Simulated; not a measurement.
# Bilayer T-CrTe2: surface electronic structure, part 2 of 3

Aim: the bands that angle-resolved photoemission would see on bilayer T-CrTe2, and the vacuum level.

DFT, PBEsol, plane-wave PAW, default files, scalar-relativistic (the session's first sound run).

So far, work function, upper face (eV): step 3 (relaxing the atoms) 5.13.

In doubt: warnings of the run leave room for a lower electronic state (steps 4, 6), so energies may not be the lowest and differences between runs may mislead.

### Step 4. Layer-resolved bands, DOS and potential (continued)

This run's widths, added to any smearing of the DOS itself: Gaussian 0.45 eV, Lorentzian 0.2 eV plus 0.03 an eV of depth. Table of intensity by binding energy, zero at the Fermi level; values in % of the maximum within 13 eV:

| binding energy (eV) | 21.2 eV | 60 eV | 1486.7 eV | 2984.3 eV | 5414.7 eV |
| --- | --- | --- | --- | --- | --- |
| -1.0 | 2.63 | 2.19 | 2.24 | 1.81 | 1.41 |
| -0.5 | 6.12 | 5.18 | 5.05 | 4.03 | 3.10 |
| 0.0 | 34.6 | 29.4 | 27.9 | 22.1 | 16.8 |
| 0.5 | 81.2 | 81.5 | 62.6 | 48.2 | 36.6 |
| 1.0 | 87.5 | 92.0 | 67.3 | 51.6 | 39.2 |
| 1.5 | 93.9 | 69.5 | 76.2 | 61.0 | 46.6 |
| 2.0 | 94.2 | 62.5 | 79.4 | 64.8 | 49.7 |
| 2.5 | 88.5 | 58.5 | 75.1 | 61.4 | 47.1 |
| 3.0 | 73.4 | 35.8 | 65.6 | 54.9 | 42.7 |
| 3.5 | 64.7 | 24.0 | 60.4 | 51.6 | 40.5 |
| 4.0 | 49.9 | 15.7 | 50.4 | 43.8 | 34.6 |
| 4.5 | 47.0 | 14.1 | 51.6 | 45.6 | 36.2 |
| 5.0 | 24.9 | 7.81 | 28.1 | 24.9 | 19.8 |
| 5.5 | 7.37 | 2.66 | 8.42 | 7.45 | 6.00 |
| 6.0 | 2.81 | 1.25 | 3.53 | 3.16 | 2.63 |
| 6.5 | 1.69 | 0.895 | 2.51 | 2.29 | 1.98 |
| 7.0 | 1.20 | 0.761 | 2.25 | 2.09 | 1.89 |
| 7.5 | 0.924 | 0.732 | 2.35 | 2.24 | 2.09 |
| 8.0 | 0.768 | 0.800 | 2.83 | 2.75 | 2.63 |
| 8.5 | 0.695 | 1.02 | 3.95 | 3.88 | 3.79 |
| 9.0 | 0.732 | 1.63 | 6.69 | 6.64 | 6.56 |
| 9.5 | 1.11 | 3.86 | 16.2 | 16.2 | 16.1 |
| 10.0 | 3.08 | 14.2 | 59.3 | 59.2 | 59.2 |
| 10.5 | 5.02 | 22.3 | 99.3 | 99.4 | 99.4 |
| 11.0 | 3.42 | 13.4 | 71.4 | 72.1 | 72.2 |
| 11.5 | - | 6.88 | 42.6 | 43.2 | 43.2 |
| 12.0 | - | 3.78 | 25.6 | 26.0 | 26.0 |
| 12.5 | - | 1.89 | 13.5 | 13.8 | 13.8 |
| 13.0 | - | 0.920 | 5.88 | 5.98 | 5.97 |
| 13.5 | - | 0.542 | 2.98 | 3.00 | 2.98 |
| 14.0 | - | 0.382 | 1.92 | 1.92 | 1.90 |
| 14.5 | - | 0.292 | 1.38 | 1.38 | 1.36 |

Maxima picked by a test of local sharpness, so broad peaks and shoulders can be missing; peaks within 0.45 eV of a curve's cut are left out. Valence peaks, by row:

| photon energy (eV) | binding energy (eV) | height (% of the maximum within 13 eV) | main shell | its share (%) |
| --- | --- | --- | --- | --- |
| 21.2 | 10.5 | 5.041 | Te 5p | 41.98 |
| 21.2 | 4.25 | 50.87 | Te 5p | 91.92 |
| 21.2 | 1.75 | 100 | Te 5p | 78.01 |
| 21.2 | 0.8 | 90.38 | Te 5p | 62.01 |
| 60 | 10.4 | 22.86 | Te 5s | 73.97 |
| 60 | 0.8 | 100 | Cr 3d | 94.71 |
| 1487 | 10.45 | 100 | Te 5s | 96.39 |
| 1487 | 4.3 | 54.02 | Te 5p | 88.56 |
| 1487 | 1.75 | 82.84 | Te 5p | 86.26 |
| 1487 | 0.8 | 68.48 | Te 5p | 76.24 |
| 2984 | 10.45 | 100 | Te 5s | 97.32 |
| 2984 | 4.35 | 47.58 | Te 5p | 89.77 |
| 2984 | 1.8 | 67.19 | Te 5p | 92.61 |
| 2984 | 0.85 | 51.91 | Te 5p | 87.75 |
| 5415 | 10.45 | 100 | Te 5s | 97.98 |
| 5415 | 4.35 | 37.71 | Te 5p | 88.13 |
| 5415 | 1.8 | 51.47 | Te 5p | 92.92 |

From the Fermi level. Planar mean, electrostatic potential against z:

| z (Å) | planar mean, electrostatic potential (eV) |
| --- | --- |
| 0.0 | 5.13 |
| 0.5 | 5.13 |
| 1.0 | 5.13 |
| 1.5 | 5.13 |
| 2.0 | 5.13 |
| 2.5 | 5.13 |
| 3.0 | 5.13 |
| 3.5 | 5.13 |
| 4.0 | 5.13 |
| 4.5 | 5.13 |
| 5.0 | 5.12 |
| 5.5 | 5.06 |
| 6.0 | 4.85 |
| 6.5 | 3.97 |
| 7.0 | 0.338 |
| 7.5 | -0.857 |
| 8.0 | 0.473 |
| 8.5 | -4.62 |
| 9.0 | -6.07 |
| 9.5 | -6.30 |
| 10.0 | -5.58 |
| 10.5 | -1.53 |
| 11.0 | 0.340 |
| 11.5 | -1.68 |
| 12.0 | 2.08 |
| 12.5 | 0.498 |
| 13.0 | -1.51 |
| 13.5 | 0.783 |
| 14.0 | -3.92 |
| 14.5 | -5.89 |
| 15.0 | -6.38 |
| 15.5 | -5.88 |
| 16.0 | -2.29 |
| 16.5 | 0.839 |
| 17.0 | -1.60 |
| 17.5 | 2.59 |
| 18.0 | 4.52 |
| 18.5 | 4.98 |
| 19.0 | 5.10 |
| 19.5 | 5.12 |
| 20.0 | 5.13 |
| 20.5 | 5.13 |
| 21.0 | 5.13 |
| 21.5 | 5.13 |
| 22.0 | 5.13 |
| 22.5 | 5.13 |
| 23.0 | 5.13 |
| 23.5 | 5.13 |
| 24.0 | 5.13 |

Shapes are the site's partial DOS without matrix elements, which overweights lines from ligand s bands. Intensity, Cr L-alpha against emission energy less the core level's binding energy, zero at the Fermi level; read off at these points:

emission energy less the core level's binding energy (eV), intensity, Cr L-alpha (% of the unpolarised maximum) and a bar:
```
   -14.50        0.2 
   -14.00        0.2 
   -13.50        0.2 
   -13.00        0.3 
   -12.50        0.5 
   -12.00        0.8 
   -11.50        1.7 
   -11.00        3.6 #
   -10.50        5.6 ##
   -10.00        4.5 #
    -9.50        1.9 #
    -9.00        0.9 
    -8.50        0.6 
    -8.00        0.6 
    -7.50        0.7 
    -7.00        0.8 
    -6.50        1.0 
    -6.00        1.6 
    -5.50        3.4 #
    -5.00        7.7 ##
    -4.50       12.3 ####
    -4.00       15.9 #####
    -3.50       23.9 #######
    -3.00       39.7 ############
    -2.50       59.6 ##################
    -2.00       70.0 #####################
    -1.50       80.4 ########################
    -1.00       97.9 #############################
    -0.82       99.7 ##############################
    -0.50       85.6 ##########################
     0.00       39.8 ############
     0.50       11.1 ###
     1.00        3.7 #
```

Sums over each group's atoms; left-over states aren't shared out by site. Site centres, by row:

| group | element | shell | occupied states | centre of occupied part (eV) | centre up to the window's top (eV) |
| --- | --- | --- | --- | --- | --- |
| layer 1 | Te | 5s | 1.831 | -10.05 | -9.589 |
| layer 1 | Te | 5p | 4.223 | -2.429 | -1.34 |
| layer 2 | Cr | 4s | 0.5924 | -7.486 | -6.329 |
| layer 2 | Cr | 3d | 5.079 | -1.957 | -0.04218 |
| layer 3 | Te | 5s | 1.831 | -10.23 | -9.728 |
| layer 3 | Te | 5p | 4.203 | -2.864 | -1.658 |
| other layers | Te | 5s | 3.662 | -10.14 | -9.658 |
| other layers | Te | 5p | 8.426 | -2.646 | -1.498 |
| other layers | Cr | 4s | 0.5924 | -7.486 | -6.329 |
| other layers | Cr | 3d | 5.079 | -1.957 | -0.04218 |

Recipe: projected DOS times atomic cross section and asymmetry factor (linear light, 0° from the polarisation), occupied states only, Fermi edge at 300 K, a Lorentzian width of 0.2 eV growing by 0.03 eV per eV of binding energy, and a resolution of 0.45 eV. Each atom is damped by exp[−depth/(λ cos θ)], θ = 75° from the normal, λ from the universal curve. Curves are cut 10 eV under the photon energy, above any shell that the free atom's threshold puts out of reach, or at the lower edge of the window: 11.2 eV at 21.2 eV, 14.6 eV at 60 eV, 14.6 eV at 1486.7 eV, 14.6 eV at 2984.3 eV and 14.6 eV at 5414.7 eV. A star in tables and legends marks shells that hold the states left over by the projection (1.1 % of the filled ones), a stand-in for orbitals that the files don't project on. Matrix elements of the solid and inelastic losses aren't modelled, nor non-dipole terms, which matter above 3 keV.

How the area divides among the shells (%):

| shell | 21.2 eV | 60 eV | 1486.7 eV | 2984.3 eV | 5414.7 eV |
| --- | --- | --- | --- | --- | --- |
| Te 5s | 0.4 | 10.2 | 36.2 | 41.5 | 48.6 |
| Te 5p | 78.0 | 8.7 | 56.4 | 55.7 | 49.7 |
| Cr 3d | 21.5 | 80.6 | 6.0 | 1.4 | 0.4 |

Cross sections used, in Mb an electron:

| shell | 21.2 eV | 60 eV | 1486.7 eV | 2984.3 eV | 5414.7 eV |
| --- | --- | --- | --- | --- | --- |
| Te 5s | 0.034 | 0.061 | 8.4e-4 | 2.4e-4 | 7.4e-5 |
| Te 5p | 1.4 | 0.050 | 6.2e-4 | 1.5e-4 | 3.9e-5 |
| Cr 3d | 1.9 | 1.2 | 1.7e-4 | 1.1e-5 | 9.3e-7 |

Regions along c: top from 14.2 to 20.4 Å, middle from 10.1 to 14.2 Å.

States with weight above 0.08 nearest the zero at K of the zone, within the window kept, -5.3 to 3.6 eV (levels that the program groups as degenerate share a row):

| E (eV) | weight, total | weight, top | weight, middle | spin |
| --- | --- | --- | --- | --- |
| -1.78 | 2.00 | 0.77 | 0.47 | down |
| -1.71 | 2.00 | 0.82 | 0.36 | up |
| -1.01 | 1.00 | 0.46 | 0.07 | up |
| -0.99 | 2.00 | 0.69 | 0.61 | down |
| -0.99 | 1.00 | 0.46 | 0.07 | up |
| -0.51 | 2.00 | 0.92 | 0.17 | up |
| -0.25 | 2.00 | 0.92 | 0.16 | up |
| 1.29 | 2.00 | 0.85 | 0.30 | up |
| 1.52 | 1.00 | 0.45 | 0.10 | down |
| 1.60 | 1.00 | 0.45 | 0.09 | down |

States with weight above 0.08 nearest the zero at Γ of the zone, within the window kept, -5.3 to 3.6 eV (levels that the program groups as degenerate share a row):

| E (eV) | weight, total | weight, top | weight, middle | spin |
| --- | --- | --- | --- | --- |
| -1.15 | 2.00 | 0.92 | 0.17 | up |
| -1.14 | 2.00 | 0.92 | 0.15 | up |
| -1.06 | 1.00 | 0.37 | 0.26 | down |
| -0.49 | 1.00 | 0.45 | 0.10 | up |
| -0.48 | 1.00 | 0.45 | 0.09 | up |
| 0.52 | 2.00 | 0.55 | 0.90 | down |
| 0.59 | 2.00 | 0.47 | 1.06 | up |
| 0.83 | 1.00 | 0.35 | 0.29 | down |
| 0.86 | 2.00 | 0.56 | 0.88 | down |
| 0.96 | 2.00 | 0.58 | 0.84 | up |

The largest force component on a free atom is 0.126 eV/Å. The relaxation held a dispersion term that this run leaves out, so the two needn't agree; the term doesn't enter the levels. At the Fermi level the DOS is 3.78 states/eV a cell, and on the broadened curves Te 5p holds 57 % of the total there.

### Step 5. With spin–orbit coupling

This step: DFT, PBEsol, plane-wave PAW, default files, with spin-orbit coupling.

Spin–orbit coupling splits and shifts levels of heavy atoms, so the bands are solved again with spinors.

input.yaml reads:

```yaml
crystal:
  lattice:
    - [3.8632595898, 0.0, 0.0]
    - [-1.9316297949, 3.3456809462, 0.0]
    - [0.0, 0.0, 24.2729875447]
  atoms:
    - { symbol: Te, position: [0.6666666667, 0.3333333333, 0.6752866726] }
    - { symbol: Cr, position: [0.0, 0.0, 0.6152509771], spin: 3.0, spin_axis: [0, 0, 1] }
    - { symbol: Te, position: [0.3333333333, 0.6666666667, 0.5542122557] }
    - { symbol: Te, position: [0.6666666667, 0.3333333333, 0.4457877443] }
    - { symbol: Cr, position: [0.0, 0.0, 0.3847490229], spin: 3.0, spin_axis: [0, 0, 1] }
    - { symbol: Te, position: [0.3333333333, 0.6666666667, 0.3247133274] }
magnetization:
  noncollinear: true
  spin_orbit: true
kpoints:
  mp_grid: { grid: [12, 12, 1] }
  band_path:
    path:
      - [0.3333333333333, 0.3333333333333, 0.0]
      - [0.0, 0.0, 0.0]
      - [0.5, 0.0, 0.0]
      - [0.3333333333333, 0.3333333333333, 0.0]
    npoints: 20
scf:
  occupations: { method: fermi_dirac, width: 0.05 }
  n_extra_bands: 20
hamiltonian:
  xc: pbesol
  pseudopotentials: { kind: paw_fr }
output:
  forces: true
  write_potential: true
  volumetric_format: []
  fatbands: true
```

On the command line:

```
> dft run input.yaml --threads 4 --pin off --max-ram 14336MiB --backend cpu --events-out ev --progress --plain --runs-dir out
```

Elapsed: 6.7 min, on 4 threads of Arm Neoverse V2, shared host; peak memory 3.3 GiB.

This step gave:

```yaml
free_energy: -34315.8396 eV
energy_at_zero_smearing: -34315.8250 eV
smearing_term_ts: 0.02920 eV
fermi_energy: 2.424 eV
magnetization: 5.039 μB
absolute_magnetization: 6.666 μB
symmetry_operations: 6
work_function_upper_face: 5.082 eV
work_function_lower_face: 5.082 eV
```

The electronic bands at the labelled points (eV, zero at the Fermi level; # counts the bands kept):

| point | #24 | #25 | #26 | #27 | #28 | #29 | #30 | #31 |
| --- | --- | --- | --- | --- | --- | --- | --- | --- |
| K | -0.93 | -0.52 | -0.49 | -0.29 | -0.23 | 1.24 | 1.31 | 1.51 |
| halfway | -0.33 | -0.17 | -0.06 | 0.06 | 0.60 | 1.43 | 1.52 | 1.64 |
| Γ | 0.92 | 1.12 | 1.14 | 1.20 | 1.21 | 1.22 | 1.27 | 1.29 |
| halfway | -0.09 | 0.01 | 0.14 | 0.44 | 0.55 | 1.15 | 1.18 | 1.31 |
| M | -0.83 | -0.70 | -0.68 | -0.56 | -0.47 | 0.95 | 0.99 | 1.71 |
| halfway | -0.81 | -0.67 | -0.60 | -0.39 | -0.15 | 1.40 | 1.45 | 1.54 |
| K | -0.93 | -0.52 | -0.49 | -0.29 | -0.23 | 1.24 | 1.31 | 1.51 |

Of the projections kept (layer 1, layer 2, layer 3, remaining atoms, not projected), the largest for each band there; the rest of the weight can lie on other orbitals:

| point | #24 | #25 | #26 | #27 | #28 | #29 | #30 | #31 |
| --- | --- | --- | --- | --- | --- | --- | --- | --- |
| K | remaining atoms 0.59 | layer 2 0.56 | remaining atoms 0.70 | remaining atoms 0.72 | layer 2 0.49 | layer 2 0.37 | remaining atoms 0.67 | layer 2 0.49 |
| Γ | remaining atoms 0.49 | remaining atoms 0.48 | remaining atoms 0.49 | remaining atoms 0.49 | layer 2 0.49 | remaining atoms 0.49 | remaining atoms 0.49 | remaining atoms 0.48 |
| M | layer 2 0.50 | remaining atoms 0.50 | remaining atoms 0.50 | remaining atoms 0.48 | remaining atoms 0.48 | remaining atoms 0.47 | remaining atoms 0.47 | remaining atoms 0.48 |
| K | remaining atoms 0.59 | layer 2 0.56 | remaining atoms 0.70 | remaining atoms 0.72 | layer 2 0.49 | layer 2 0.37 | remaining atoms 0.67 | layer 2 0.49 |

Side by side:

| quantity | this run | base run | difference |
| --- | --- | --- | --- |
| work function, upper face (eV) | 5.0823 | 5.1328 | -0.0505 |
| work function, lower face (eV) | 5.0823 | 5.1328 | -0.0505 |

The two runs differ clearly in the work function, upper face: 5.08 eV against 5.13 eV.

### Step 6. Density and potential on the grid

This step: DFT, PBEsol, plane-wave PAW, default files, scalar-relativistic.

The density, the localisation function and the potential are written on the grid, to look at the bonding.

input.yaml reads:

```yaml
crystal:
  lattice:
    - [3.8632595898, 0.0, 0.0]
    - [-1.9316297949, 3.3456809462, 0.0]
    - [0.0, 0.0, 24.2729875447]
  atoms:
    - { symbol: Te, position: [0.6666666667, 0.3333333333, 0.6752866726] }
    - { symbol: Cr, position: [0.0, 0.0, 0.6152509771], spin: 3.0 }
    - { symbol: Te, position: [0.3333333333, 0.6666666667, 0.5542122557] }
    - { symbol: Te, position: [0.6666666667, 0.3333333333, 0.4457877443] }
    - { symbol: Cr, position: [0.0, 0.0, 0.3847490229], spin: 3.0 }
    - { symbol: Te, position: [0.3333333333, 0.6666666667, 0.3247133274] }
magnetization:
  spin_polarized: true
kpoints:
  mp_grid: { grid: [12, 12, 1] }
scf:
  occupations: { method: fermi_dirac, width: 0.05 }
  n_extra_bands: 8
hamiltonian:
  xc: pbesol
  pseudopotentials: { kind: paw }
output:
  forces: true
  write_density: true
  write_potential: true
  elf: true
  volumetric_format: npy
```

Wall time 19 s (4 threads); peak memory 1.1 GiB; 72 s of CPU time.

Numbers from this step:

| Property | Result |
| --- | --- |
| free energy | -34304.9532 eV |
| energy at zero smearing | -34304.9373 eV |
| smearing term TS | 0.03177 eV |
| Fermi energy | 2.392 eV |
| magnetization | 4.971 μB |
| absolute magnetization | 6.656 μB |
| symmetry operations | 12 |
| work function, upper face | 5.133 eV |
| work function, lower face | 5.133 eV |

Spin density in the ca plane at fractional y = 0.000, with atoms of Cr within 0.2 Å of it.

Values in e/Å³, 6 rows by 16 columns, each cell a mean:
```
0.0 0.0 0.0 0.0 0.0 0.0 0.0 0.0 1.0 0.6 0.0 0.0 0.0 0.2 1.3 0.2
0.0 0.0 0.0 0.0 0.0 0.0 0.0 0.0 0.1 0.1 0.0 0.0 0.0 0.0 0.1 0.0
0.0 0.0 0.0 0.0 0.0 0.0 0.0 0.0 0.0 0.0 0.0 0.0 0.0 0.0 0.0 0.0
0.0 0.0 0.0 0.0 0.0 0.0 0.0 0.0 0.0 0.0 0.0 0.0 0.0 0.0 0.0 0.0
0.0 0.0 0.0 0.0 0.0 0.0 0.0 0.0 0.2 0.1 0.0 0.0 0.0 0.0 0.3 0.0
0.0 0.0 0.0 0.0 0.0 0.0 0.0 0.1 1.6 0.9 0.0 0.0 0.0 0.2 2.1 0.3
```
Columns run along c (16.0 Å, from fractional 0.03 to 0.68 of the cell), rows up along a (3.9 Å). Atoms in or near the plane, at fractional coordinates: Cr at (0.62, 0.00), Cr at (0.38, 0.00).

Electrostatic potential energy in the ca plane at fractional y = 0.000, with atoms of Cr within 0.2 Å of it. With pseudopotentials it is smooth inside the atoms' cores, unlike the true potential.

Ten even steps from '0' (-36 eV) to '9' (8 eV), each cell a mean:
```
99999999999999999999972000389999999985000168
99999999999999999999986213689999999987412589
99999999999999999999888777888999999888877888
99999999999999999988788999887889998788899887
99999999999999999987678999876789987678999887
99999999999999999987778999877789988778999887
99999999999999999998888888888899998888888888
99999999999999999999987546789999999988645789
99999999999999999999984001489999999986100279
99999999999999999999971000279999999984000058
```
Columns run along c (16.0 Å, from fractional 0.03 to 0.68 of the cell; values clipped at the 3rd and 97th percentile), rows up along a (3.9 Å). Atoms in or near the plane, at fractional coordinates: Cr at (0.62, 0.00), Cr at (0.38, 0.00).

ELF in the ca plane at fractional y = 0.000, with atoms of Cr within 0.2 Å of it. It is the smooth field of the valence electrons, not physical close to the nuclei.

Ten even steps from '0' (0.00) to '9' (0.93), each cell a mean:
```
00000000000000000011114898312100001112699521
00000000000000000123321453133310012332254223
00000000000000012455653111356531125664211256
00000000000000135666665323566653246666423566
00000000000000246776555423555653256556423555
00000000000000135776565423566653256666423565
00000000000000023566665212566642135665312466
00000000000000001234542222245421023553122235
00000000000000000012212686222210001221477412
00000000000000000001115998411100001112799621
```
Columns run along c (16.0 Å, from fractional 0.03 to 0.68 of the cell), rows up along a (3.9 Å). Atoms in or near the plane, at fractional coordinates: Cr at (0.62, 0.00), Cr at (0.38, 0.00).

(Part 2 of 3 ends here.)

[Logs are printed without paths, hosts, clocks, repeated set-up lines and the standing remarks that a program may print on its own settings, such as how far it seeks lower states.]

[Hosts, paths, dates, database ids (printed as entryN), source tags and the programs' standing remarks are cut or masked in the printed files.]

[Maps of the electrostatic potential energy from the program leave out the sawtooth potential of an applied field or a dipole correction, so their vacuum need not be flat; work functions include it.]
